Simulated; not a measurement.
# SrAl2S4 (Cccm):H_i (+1), local modes and isotope shifts

Aim: the vibrational modes that H_i brings to SrAl2S4 (Cccm) at charge +1. Model: a cell of 56 host atoms with 1 H put in, relaxed beforehand.

Method: plane-wave PAW DFT, LDA; finite-displacement force constants among the atoms nearest to a defect, the others at rest.

## (1) The starting structure

The cell holds 57 atoms: 8 Sr, 16 Al, 32 S and 1 H. Cell: a = 14.481 Å, b = 11.830 Å, c = 11.780 Å, α = 75.7°, β = 52.3°, γ = 52.0°. It derives from SrAl2S4 (space group Cccm). Nearest the centre at fractional (0.287, 0.713, 0.715): S26 at 1.40 Å, H57 at 1.40 Å, S30 at 1.96 Å, Al14 at 2.66 Å, Sr6 at 2.74 Å, Sr2 at 2.77 Å, Al10 at 2.85 Å, S48 at 3.05 Å. The cell carries charge +1.

The cell's shortest repeat is 11.7 Å.

## (2) Vibrational modes, charge +1

Displacing only the atoms next to the defect is far cheaper than the whole cell and serves for modes that stay there; each atom costs up to six self-consistent solves.

The 5 atoms nearest to the defect's light atom are displaced in turn, the others stay at rest.

phon.qp1/input.yaml

```yaml
crystal:
  lattice:
    - [0.0, 10.21102076, 10.2684208]
    - [5.87365829, 0.0, 10.2684208]
    - [5.87365829, 10.21102076, 0.0]
  atoms:
    - { symbol: Sr, position: [0.37169422758, 0.87938640179, 0.12734409534] }
    - { symbol: Sr, position: [0.36125466097, 0.90086358307, 0.64093924208] }
    - { symbol: Sr, position: [0.8741551371, 0.37476072833, 0.12705944755] }
    - { symbol: Sr, position: [0.8710572326, 0.3792719038, 0.62589464158] }
    - { symbol: Sr, position: [0.12053584295, 0.62612567443, 0.37642300227] }
    - { symbol: Sr, position: [0.11130597276, 0.62757254565, 0.89309887548] }
    - { symbol: Sr, position: [0.6245235228, 0.1246904109, 0.37596791723] }
    - { symbol: Sr, position: [0.62175161953, 0.12585788976, 0.87977734426] }
    - { symbol: Al, position: [0.11634858038, 0.88308234671, 0.11911053727] }
    - { symbol: Al, position: [0.10715313677, 0.89607315697, 0.62057500033] }
    - { symbol: Al, position: [0.61887263756, 0.38144565807, 0.11739925895] }
    - { symbol: Al, position: [0.61660579556, 0.3759446957, 0.62346388881] }
    - { symbol: Al, position: [0.38217984275, 0.61512872475, 0.36851976741] }
    - { symbol: Al, position: [0.37764605173, 0.62011970607, 0.88124503113] }
    - { symbol: Al, position: [0.87998130521, 0.1185338116, 0.38093190665] }
    - { symbol: Al, position: [0.87920244855, 0.12100947226, 0.88297217598] }
    - { symbol: Al, position: [0.36710316892, 0.13282742552, 0.37136269739] }
    - { symbol: Al, position: [0.36854331394, 0.13307592903, 0.87227309086] }
    - { symbol: Al, position: [0.86421970653, 0.63231680835, 0.37325017383] }
    - { symbol: Al, position: [0.86616295603, 0.63241249571, 0.87226216634] }
    - { symbol: Al, position: [0.12661962197, 0.36992806837, 0.13705178498] }
    - { symbol: Al, position: [0.12616110418, 0.37554851888, 0.63332527665] }
    - { symbol: Al, position: [0.62568039339, 0.8701988507, 0.13739284594] }
    - { symbol: Al, position: [0.62917128772, 0.87249298763, 0.63445258693] }
    - { symbol: S, position: [0.32275800763, 0.67798137739, 0.09084628824] }
    - { symbol: S, position: [0.31450274975, 0.66005375272, 0.5959569133] }
    - { symbol: S, position: [0.82235971931, 0.17735721916, 0.09356792001] }
    - { symbol: S, position: [0.82448155734, 0.17428043403, 0.5926424633] }
    - { symbol: S, position: [0.17343277256, 0.82501691142, 0.41052284112] }
    - { symbol: S, position: [0.17259982657, 0.82573778518, 0.90704125544] }
    - { symbol: S, position: [0.67228673361, 0.32435474959, 0.41100794544] }
    - { symbol: S, position: [0.67555718249, 0.32553099728, 0.90633753544] }
    - { symbol: S, position: [0.33892470475, 0.16025959046, 0.07957672425] }
    - { symbol: S, position: [0.33908201091, 0.16729576896, 0.57608089262] }
    - { symbol: S, position: [0.83626657393, 0.65824101913, 0.08051257585] }
    - { symbol: S, position: [0.83848132676, 0.65920593561, 0.57815784044] }
    - { symbol: S, position: [0.15542473341, 0.34335626335, 0.42791360059] }
    - { symbol: S, position: [0.15569230207, 0.34206972301, 0.93002134235] }
    - { symbol: S, position: [0.65347692094, 0.84528515748, 0.43080142987] }
    - { symbol: S, position: [0.65447328308, 0.8435942748, 0.9304956821] }
    - { symbol: S, position: [0.41250938344, 0.91777031023, 0.34209832856] }
    - { symbol: S, position: [0.41602275682, 0.91871378277, 0.83755701266] }
    - { symbol: S, position: [0.91212089794, 0.41833455213, 0.33742365572] }
    - { symbol: S, position: [0.9147767489, 0.41854287117, 0.83472432133] }
    - { symbol: S, position: [0.08114741141, 0.08415713349, 0.16768209685] }
    - { symbol: S, position: [0.08199574656, 0.08674808019, 0.66862824707] }
    - { symbol: S, position: [0.58242842134, 0.58437939598, 0.16641544025] }
    - { symbol: S, position: [0.57238871504, 0.58870337299, 0.65859061575] }
    - { symbol: S, position: [0.07871493335, 0.58433947467, 0.17237653159] }
    - { symbol: S, position: [0.07922978151, 0.58839819124, 0.67086133576] }
    - { symbol: S, position: [0.58218790545, 0.08216051287, 0.16920960035] }
    - { symbol: S, position: [0.58192013449, 0.08573902666, 0.66975028375] }
    - { symbol: S, position: [0.41574413663, 0.41522435526, 0.32773457858] }
    - { symbol: S, position: [0.41247585318, 0.41757143547, 0.83779759753] }
    - { symbol: S, position: [0.91567984233, 0.91690689655, 0.33301245625] }
    - { symbol: S, position: [0.91696687593, 0.91777338395, 0.83415887022] }
    - { symbol: H, position: [0.42633333415, 0.64295762028, 0.57948059137] }
  host:
    repeats: [1, 1, 1]
    atoms:
      - { symbol: Sr, position: [0.375, 0.875, 0.125] }
      - { symbol: Sr, position: [0.375, 0.875, 0.625] }
      # ... 54 more atoms of the perfect host
total_charge: 1
basis:
  ecutwfc: 420
  xc_grid: 2
hamiltonian:
  xc: lda
kpoints:
  mp_grid: { grid: [1, 1, 1] }
scf:
  occupations: { method: fermi_dirac, width: 0.01 }
  max_iter: 100
output: {}
checkpoint:
  read: "../qp1.relax_smeared.run"
  write: "../phon.qp1.run"
  compress: false
  write_wavefunctions: false
  write_every: 100000
phonons:
  supercell: [1, 1, 1]
  displaced_sites: [1, 11, 25, 47, 56]
```

The run is started by

```console
dft run input.yaml --threads 4 --pin off --max-ram 7536MiB --backend cpu --events-out ev --progress --plain --runs-dir out
```

Numbers of over 12 decimals in the logs are rounded to 6 here.

Log:

```text
[... repeated set-up lines and file paths are left out, and long positions are rounded to six places ...]
Engine: dft, aarch64-unknown-linux-gnu
Pseudopotentials: kind: paw
Pseudopotential: Sr, paw, valence charge 10, recommended cutoff 420 eV (normal), Sr.paw
Pseudopotential: Al, paw, valence charge 3, recommended cutoff 420 eV (normal), Al.paw
Pseudopotential: S, paw, valence charge 6, recommended cutoff 420 eV (normal), S.paw
Pseudopotential: H, paw, valence charge 1, recommended cutoff 420 eV (normal), H.paw
Functional definition: SPW92
  exchange = slater_x
  correlation = pw_c
Crystal: 57 atoms, lattice volume = 1231.719 Å³
Basis set: ecut = 420 eV, 24079 PW (Γ), exchange–correlation on 200×160×160 points (8 copies of the dense FFT grid, shifted against one another)
Bands: 217, of which v1, the nominal top of the filled ones, is band 160 counted from 1 (159 counted from 0)
Symmetry: 1 space group operations
k-points: 1
Non-local potential: Sr, projectors of the file, l = 0: 3, l = 1: 2, l = 2: 2
Non-local potential: Al, projectors of the file, l = 0: 2, l = 1: 2, l = 2: 1
Non-local potential: S, projectors of the file, l = 0: 2, l = 1: 2, l = 2: 2
Non-local potential: H, projectors of the file, l = 0: 2, l = 1: 1
PAW form: soft (Blöchl's): semilocal exchange-correlation on the pseudo side does not see the compensation charge
PAW frozen core: Sr, regenerated for the run's functional, and the local potential with it (the file was generated under x = pbe(κ = 0.804, μ = 0.219515), c = pbe(β = 0.066725))
PAW frozen core: Al, regenerated for the run's functional, and the local potential with it (the file was generated under x = pbe(κ = 0.804, μ = 0.219515), c = pbe(β = 0.066725))
PAW frozen core: S, regenerated for the run's functional, and the local potential with it (the file was generated under x = pbe(κ = 0.804, μ = 0.219515), c = pbe(β = 0.066725))
PAW one-centre angular grid: Sr, 110 points (default); XC on 64 Gauss nodes
PAW one-centre angular grid: Al, 110 points (default); XC on 64 Gauss nodes
PAW one-centre angular grid: S, 110 points (default); XC on 64 Gauss nodes
PAW one-centre angular grid: H, 110 points (default); XC on 64 Gauss nodes
Initial density: read from a saved state, or passed on in memory by an earlier SCF of this step, an earlier step, the calling program or the single point that the run made first
Initial wavefunctions: those read from a saved state, or passed on in memory by an earlier step or the calling program
Functional: x = slater, c = lda
iter 1 solved again at ethr=3.12e-12 eV; its pass at ethr=3.10e-3 eV (dr2=1.00e-8 eV) is discarded
SCF iter   1: F=—  HF=-63690.318961 eV  |F-HF|=—  |Δ(HF+E_count)|=         —  Δρ=7.04e-7  dr2=9.91e-9  ethr=3.12e-12  ⟨swp⟩=3.0  Hψ=768  notcnv=0
preconditioner: auto → Resta (q_TF=auto, 2.179 Å⁻¹)  ε∞=3.6  [insulator: Δε(μ)=3.308 eV  Ē_g=11.388 eV  σ=0.010 eV  W_gap=1.00  n_scr=192 (ndim 8)  ℏωp=18.4 eV  f_vac=0.031  D(μ)=0.00/eV (n_scr^D=0)  ε∞_Penn≈3.6]
SCF iter   2: F=—  HF=-63690.318961 eV  |F-HF|=—  |Δ(HF+E_count)|=  8.44e-10  Δρ=4.49e-7  dr2=4.38e-9  ethr=3.10e-12  ⟨swp⟩=1.0  Hψ=217  notcnv=0
SCF iter   3: F=-63690.318961 eV  HF=-63690.318961 eV  |F-HF|=7.28e-12  |Δ(HF+E_count)|=   1.05e-9  Δρ=5.63e-8  dr2=5.74e-11  ethr=1.00e-12  ⟨swp⟩=4.0  Hψ=1035  notcnv=0
SCF 1 converged in 3 iterations: F = -63690.318961 eV  dr2 = 5.74e-11
[...]
SCF 2 converged in 7 iterations: F = -63690.318932 eV  dr2 = 1.61e-12
[...]
SCF 3 converged in 4 iterations: F = -63690.318937 eV  dr2 = 2.73e-12
[...]
SCF 4 converged in 7 iterations: F = -63690.318924 eV  dr2 = 4.62e-12
[...]
SCF 5 converged in 4 iterations: F = -63690.318888 eV  dr2 = 2.71e-12
[...]
SCF 6 converged in 7 iterations: F = -63690.318926 eV  dr2 = 5.88e-12
[...]
SCF 7 converged in 4 iterations: F = -63690.318915 eV  dr2 = 2.73e-12
[...]
SCF 8 converged in 8 iterations: F = -63690.318951 eV  dr2 = 1.66e-12
[...]
SCF 9 converged in 4 iterations: F = -63690.318953 eV  dr2 = 3.54e-12
[...]
SCF 10 converged in 7 iterations: F = -63690.318938 eV  dr2 = 5.26e-12
[...]
SCF 11 converged in 4 iterations: F = -63690.318951 eV  dr2 = 3.58e-12
[...]
SCF 12 converged in 7 iterations: F = -63690.318954 eV  dr2 = 3.49e-12
[...]
SCF 13 converged in 5 iterations: F = -63690.318932 eV  dr2 = 8.42e-13
[...]
SCF 14 converged in 7 iterations: F = -63690.318957 eV  dr2 = 1.94e-12
[...]
SCF 27 converged in 4 iterations: F = -63690.318921 eV  dr2 = 2.22e-12
[...]
SCF 28 converged in 7 iterations: F = -63690.318938 eV  dr2 = 6.24e-12
[...]
SCF 29 converged in 4 iterations: F = -63690.318911 eV  dr2 = 1.93e-12
[...]
SCF 30 converged in 8 iterations: F = -63690.318933 eV  dr2 = 8.24e-13
[...]
SCF 31 converged in 4 iterations: F = -63690.318923 eV  dr2 = 1.77e-12
SCF converged after 3 iterations
Free energy (F): -63690.318961 eV
Harris-Foulkes:  -63690.318961 eV  (|F-HF|=7.28e-12)
Internal energy: -63690.318961 eV  (E = F + TS)
E sigma→0 (E₀):  -63690.318961 eV
Fermi energy:    6.386953 eV
--- Per-component energies (eV) ---
  E_band       = -921.865080
  E_kinetic    = 5827.611276
  E_local      = -10108.976885  (includes V_loc(G=0)·N_el)
  E_nonlocal   = 2761.118477
  E_hartree    = 2900.938320
  E_xc         = -5115.273353
  E_vxc        = -4613.775403  (∫ρ·V_xc dr)
  E_paw        = -46074.349140  (= ΣΔE_a)
  E_vpaw       = -589.718037  (= ΣTr[D̂ρ^β])
  E_aug_tail   = -0.001088  (compensation charges beyond the density's cutoff)
  E_ewald      = -13889.533438
  E_core_change = 8.146869  (= ΣΔE_core)
  E_smearing   = -0.000000  (= −TS)
  E_closure    = -0.000000  (closes the sum)
  E_deformation_potential = 12.772194  (in the stress; not in F)
  Σ components = -63690.318961   (vs F -63690.318961, Δ=0.00e0)
--- Forces (eV/Å), atoms counted from 1 ---
  atom   1  Sr    -0.00052873     0.00144551     0.00058310
  atom   2  Sr    -0.00040075    -0.00251877     0.00434792
  [... 3 atoms left out ...]
  atom   6  Sr     0.00186670     0.00447948    -0.00240650
  [... 3 atoms left out ...]
  atom  10  Al     0.00076566     0.00120672    -0.00135349
  [... 1 atom left out ...]
  atom  12  Al    -0.00515076     0.00536613     0.00204233
  [... 1 atom left out ...]
  atom  14  Al    -0.00650040     0.00390370    -0.00133725
  [... 11 atoms left out ...]
  atom  26  S     -0.00114107     0.00732654     0.00233117
  [... 3 atoms left out ...]
  atom  30  S     -0.00021956    -0.00155145     0.00033013
  [... 17 atoms left out ...]
  atom  48  S      0.00329051    -0.00127067    -0.00162666
  [... 5 atoms left out ...]
  atom  54  S     -0.00014943    -0.00221235    -0.00037983
  [... 2 atoms left out ...]
  atom  57  H      0.00083718    -0.00311114    -0.00494800
  max |Σ_I F_I| component: 4.02e-6 eV/Å
--- Band table (eV) ---
  k-point 0: bands = ["-28.7868", "-28.6461", "-28.6391", "-28.6012", [... 209 left out ...] "10.9247", "10.9529", "10.9925", "10.9957"]
--- Phonons: 30 displaced members + reference (amplitude 0.0025 Å, Σ member SCF iterations 169) ---
  symmetry images taken by strict's conditions (phonons.symmetry_images: auto; settled by no image being taken that strict refuses)
  force constants formed among 5 of 57 sites (Sr 1, Al 11, S 25, S 47, H 56); the other 52 at rest. The modes move the named sites alone.
  the frequencies, the zero-point energy and the sums are of the block with the acoustic sum rule laid on its rows. Row sums over every site: 1.8e-4 eV/Å² at the most
  transpose residual: 5.0e-5 eV/Å²
  largest component of a force at the reference: 7.3e-3 eV/Å on a named site, 7.6e-3 eV/Å on a site at rest
  frequencies among the named sites at Γ of the cell (cm⁻¹): 92.35 120.33 132.03 144.36 155.37 205.36 217.77 292.20 297.72 338.15 387.41 435.32 512.61 683.46 2211.54
  unstable modes among the named sites: 0
  frequencies as built, with no sum rule (cm⁻¹): 92.35 120.33 132.02 144.36 155.37 205.36 217.77 292.20 297.72 338.16 387.41 435.32 512.64 683.45 2211.54
  zero-point energy: 0.385961 eV/cell   skipped modes (ω ≤ 0): 0
  not written: the harmonic force-constant file, the file of eigenvectors (these modes' are written with the force constants), the density of states and the dispersion, which are of every site
```

Wall time 2.4 min (4 threads of Arm Neoverse V1, shared host); peak memory 1.2 GiB.

Reading the cycles: dr2 is the Hartree energy of the density residual (eV), the measure of convergence; HF is the Harris–Foulkes estimate of the energy, which meets the free energy F at convergence.

Frequencies (cm⁻¹): 92, 120, 132, 144, 155, 205, 218, 292, 298, 338, 387, 435, 513, 683, 2212.

The highest modes, neighbours within 0.3 cm⁻¹ together, with the atoms that hold the largest share of the mass-weighted motion:

```
mode (cm⁻¹)  modes  mostly on  share
       2212      1        H57   0.97
        683      1        H57   0.98
        513      1        H57   0.93
        435      1       Al12   0.73
        387      1       Al12   0.74
        338      1       Al12   0.97
        298      1        S26   0.97
        292      1        S48   0.89
        218      1        S26   0.92
        205      1        S48   0.58
        155      1        S26   0.95
        144      1        S48   0.75
```

Displacements in the mode at 2212 cm⁻¹, the longest set to 1:

```
atom      x      y      z
 H57  -0.14   0.66   0.74
 S26   0.00  -0.02  -0.02
```

The same force constants with one atom's mass changed (harmonic; one of equivalent atoms and modes; a selection: the three modes with most weight on each atom were tried, and rows pass where the shift fits the atom's share). 0.113 u is the muon, whose zero-point motion makes the harmonic value poor.

```
atom  mass (u)  new mass (u)  mode (cm⁻¹)  with the new mass (cm⁻¹)  old over new
 H57     1.008         0.113         2212                      6497         0.340
 H57     1.008         0.113          684                      2019         0.339
 H57     1.008         0.113          513                      1501         0.341
 H57     1.008         2.014         2212                      1590         1.391
 H57     1.008         2.014          684                       490         1.395
 H57     1.008         2.014          513                       372         1.377
 H57     1.008         3.016         2212                      1321         1.675
 H57     1.008         3.016          684                       408         1.677
 H57     1.008         3.016          513                       318         1.610
 S26    32.060        33.968          298                       290         1.028
 S48    32.060        33.968          292                       285         1.026
 S26    32.060        33.968          218                       212         1.026
 S48    32.060        33.968          205                       202         1.018
 S26    32.060        33.968          155                       151         1.028
 S48    32.060        33.968          144                       141         1.021
```

## (3) What came out

| Quantity | Value |
| --- | --- |
| atoms displaced | 5 |
| highest modes | 2212, 683, 513, 435 cm⁻¹ |
| highest mode lies on | H57, share 0.97 |

The highest mode among the displaced atoms lies at 2212 cm⁻¹, with a share of 0.97 on H57. More than 3 % above the host's highest zone-centre mode (519 cm⁻¹, from a linear-response run of the host's unit cell, which may be at another functional or a lower cutoff, so it is good to some per cent) lie 2212 cm⁻¹ (H57), 683 cm⁻¹ (H57). A mode above the host's spectrum can't spread into the crystal, and holding atoms can only lower the highest mode, so that one is local unless the host has higher modes off the zone centre. In the relaxed cell the nearest neighbours of H57 are S26 at 1.39 Å, S48 at 2.49 Å and Sr2 at 2.73 Å. Deuterium moves the 2212 cm⁻¹ mode to 1590 cm⁻¹, a ratio of 1.391 against √2 = 1.414 for a hydrogen on a fixed wall. These values are harmonic: anharmonicity lowers a free stretch of hydrogen by some per cent, and for hydrogen in a short hydrogen bond or a bridge it is much larger. Limits: harmonic modes at zero temperature, the far atoms held, one cell of 57 atoms sampled at the zone centre, and LDA's own bond lengths, which move frequencies by a few per cent.

[Logs are printed without paths, hosts, clocks, repeated set-up lines and the standing remarks that a program may print on its own settings, such as how far it seeks lower states.]

[Hosts, paths, dates, database ids (printed as entryN), source tags and the programs' standing remarks are cut or masked in the printed files.]

[For some hosts the program warned that the k-mesh of the response run may be too coarse for force constants and the static dielectric constant; such warnings are not shown here.]
